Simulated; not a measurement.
# GeSe (Pnma): a many-body input that goes wrong, and its mend

A first try at the G0W0 gap of GeSe (Pnma), what the program said, and an input that works.

Program: an electronic-structure code. Level of theory: G0W0 on PBE, plane waves, PAW. Results are calculated unless marked as measured.

The database entry behind the starting cell differs from later determinations by our own check (about 0.3 % short), so it need not match the best structure at ambient conditions.

### Step 1. The starting structure

It takes space group Pnma (No. 62, orthorhombic). The conventional cell has a = 10.790 Å, b = 3.820 Å, c = 4.380 Å, α = 90.00°, β = 90.00°, γ = 90.00°. Ge has 3 Se at 2.54 to 2.58 Å nearest. Nearest to Se lie 3 Ge at 2.54 to 2.58 Å. Farther neighbours and most contacts between anions are not listed.

The cell and positions come from the Crystallography Open Database and are kept as given unless a step says otherwise. The default PAW set here is soft_2. Its files were made with PBE.

### Step 2. First try

The input, input.yaml:

```yaml
crystal:
  lattice:
    - [10.79, 0.0, 0.0]
    - [0.0, 3.82, 0.0]
    - [0.0, 0.0, 4.38]
  atoms:
    - { symbol: Ge, position: [0.121, 0.75, 0.894] }
    - { symbol: Ge, position: [0.621, 0.75, 0.606] }
    - { symbol: Ge, position: [0.379, 0.25, 0.394] }
    - { symbol: Ge, position: [0.879, 0.25, 0.106] }
    - { symbol: Se, position: [0.852, 0.75, 0.497] }
    - { symbol: Se, position: [0.352, 0.75, 0.003] }
    - { symbol: Se, position: [0.648, 0.25, 0.997] }
    - { symbol: Se, position: [0.148, 0.25, 0.503] }
kpoints:
  mp_grid: { grid: [2, 4, 4] }
hamiltonian:
  xc: pbe
scf:
  occupations: { method: fixed }
  max_iter: 60
gw:
  n_empty_bands: 190
  ecut_chi: 60
  qp_bands: [v2, c2]
  qp_kpoints: band_edges
  screening: { model: contour_deformation }
total_charge: 1
```

Run with:

```bash
$ dft run input.yaml --threads 3 --pin off --max-ram 64512MiB --backend cuda --events-out ev --progress --plain --runs-dir out --devices 1 --max-vram 24GiB  # rebuilt from the run's record
```

Numbers of over 12 decimals in the logs are rounded to 6 here.

Log:

```text
Error: inconsistent input (scf.occupations.method, magnetization): a σ = 0 step fill (method: fixed, or a smearing width below the step floor) cannot realise an odd electron count (119) — the per-k integer fill puts the same N_el/2 bands in each spin channel; use a smearing method with a finite width, such as fermi_dirac
```

It took 0.06 s on 3 threads of AMD EPYC 7R13 (Zen 3), shared host; peak memory 0.09 GiB.

**Diagnosis.**

The program refused the input before any cycle.

The program's message: “Error: inconsistent input (scf.occupations.method, magnetization): a σ = 0 step fill (method: fixed, or a smearing width below the step floor) cannot realise an odd electron count (119) — the per-k in …”

The fault: a charged cell. Adding or removing electrons leaves a partly filled band.

### Step 3. A better input

G0W0 replaces the xc potential by the self-energy, built once from these orbitals. Only a window of levels is corrected, while the sums run over the empty bands that the input names.

Edit input.yaml of step 2 so:

```diff
@@ -20,3 +20,2 @@
   occupations: { method: fixed }
-  max_iter: 60
 gw:
@@ -27,2 +26 @@
   screening: { model: contour_deformation }
-total_charge: 1
```

Log:

```text
GPUs: using 1 of 1 available (devices: 1).
[...]
device memory: the entry about to start is reckoned to put 3.3 GiB on a device that reports 59.8 GiB free (of which the cap on the GPU budget leaves the run 24.0 GiB)
GPU FFT provider: cuFFT
GPU libraries: cuBLAS 13.8.1, cuFFT 12.4.0, cuSOLVER 12.3.2
Crystal: 8 atoms, lattice volume = 180.534 Å³
Basis set: ecut = 420 eV, 3547 PW (Γ)
Bands: 72, of which v1, the nominal top of the filled ones, is band 60 counted from 1 (59 counted from 0)
Symmetry: 8 space group operations
[...]
k-points: 18 of 32
[...]
GPU buffer pool allocated for 60750 grid points (all kernels)
GPU transforms: local potential and band sums: pruned to the plane-wave sphere, on 75×25×30
[...]
SCF iter   1: F=—  HF=-39057.960856 eV  |F-HF|=—  |Δ(HF+E_count)|=         —  Δρ=1.20e-3  dr2=2.92e-3  ethr=1.77e-3  ⟨swp⟩=4.7  Hψ=3907  notcnv=0  defer=169
[...]
0    59      8.0614   -16.3148     1.8274   -14.3697  0.7473     7.9435     7.9438  root
     0    60      8.7937   -16.4935     1.3977   -15.0888  0.7573     8.7868     8.7868  root
     0    61      9.5286    -8.6635    -3.2077   -12.1042  0.7730     9.7623     9.7616  root
     0    62     11.5444    -7.9055    -3.8079   -11.9070  0.7643    11.7387    11.7379  root
     1    59      8.5459   -16.6621     1.4698   -15.1857  0.7559     8.5393     8.5393  root
     1    60      8.6624   -16.4026     1.2842   -15.1380  0.7570     8.6820     8.6820  root
     1    61      9.9320    -8.7047    -3.3370   -12.3092  0.7714    10.2005    10.1994  root
     1    62     10.4118    -9.4416    -3.3752   -13.1510  0.7714    10.7478    10.7460  root
[...]
15    59      7.2763   -15.5597     1.6652   -13.7629  0.7435     7.1444     7.1447  root
    15    60      7.2763   -15.5597     1.6652   -13.7629  0.7435     7.1444     7.1447  root
    15    61     10.3731    -9.3487    -3.3482   -12.9991  0.7693    10.6768    10.6754  root
    15    62     10.3731    -9.3487    -3.3482   -12.9991  0.7693    10.6768    10.6754  root
[key lines of the parts left out:]
SCF converged after 6 iterations
Free energy (F): -39057.959961 eV
Fermi energy:    8.793721 eV
```

Elapsed: 12 s, on 1 × NVIDIA H100 80GB HBM3 (shared by 3 runs) with 3 threads; peak memory 1.6 GiB.

Numbers from this step:

```yaml
bands_summed: 250
rpa_eps_infinity_on_this_mesh_eigenvalues: 13.22, 14.19, 21.66
plane_waves_in_the_screening_matrix: 189
q_points_in_the_mesh: 32
g0w0_gap_on_the_mesh: 0.9748 eV
k_of_the_valence_top: 0, 0, 0
k_of_the_conduction_bottom: 0, 0, 0
starting_gap_on_the_mesh: 0.7349 eV
z_at_the_valence_top: 0.7573
z_at_the_conduction_bottom: 0.7730
least_direct_g0w0_gap_on_the_computed_points: 0.9748 eV
```

The gap on the mesh goes from 0.73 eV to 0.97 eV, a correction of +0.24 eV. Between the two edge states, bare exchange in place of the xc potential would open the gap by 4.85 eV, and correlation takes back 4.61 eV.

### Step 4. What came out

```yaml
first_try: refused after 0.06 s
better_run: G0W0 gap on the mesh 0.97 eV (2×4×4 mesh, 190 empty bands, screening to 60 eV)
```

The second run differs in: cell charge and iteration cap. Bands and cutoff are finite, so the gap is not at the basis limit. The miss can reach some tenths of an eV and take either sign; the mesh is an error of its own. The 2×4×4 mesh is coarse for this cell (its supercell is 15 Å along the shortest edge). The RPA ε∞ on it, from the PBE start, is 13.22, 14.19 and 21.66; such meshes misread the long-range screening, most where the gap is narrow. The many-body steps are scalar-relativistic: spin-orbit coupling is not in them.

[Paths, hosts, dates, memory and timing lines, banners, echoed tables and standing remarks are left out of the program output.]

[Logs are printed without paths, hosts, clocks, repeated set-up lines and the standing remarks that a program may print on its own settings, such as how far it seeks lower states.]

[Runs of the session that timed out or met a known fault of the program may be left out.]

[Cells called generated may have been cut or substituted from an entry of the Crystallography Open Database or the Materials Project.]

[Hosts, paths, dates, database ids (printed as entryN), source tags and the programs' standing remarks are cut or masked in the printed files.]
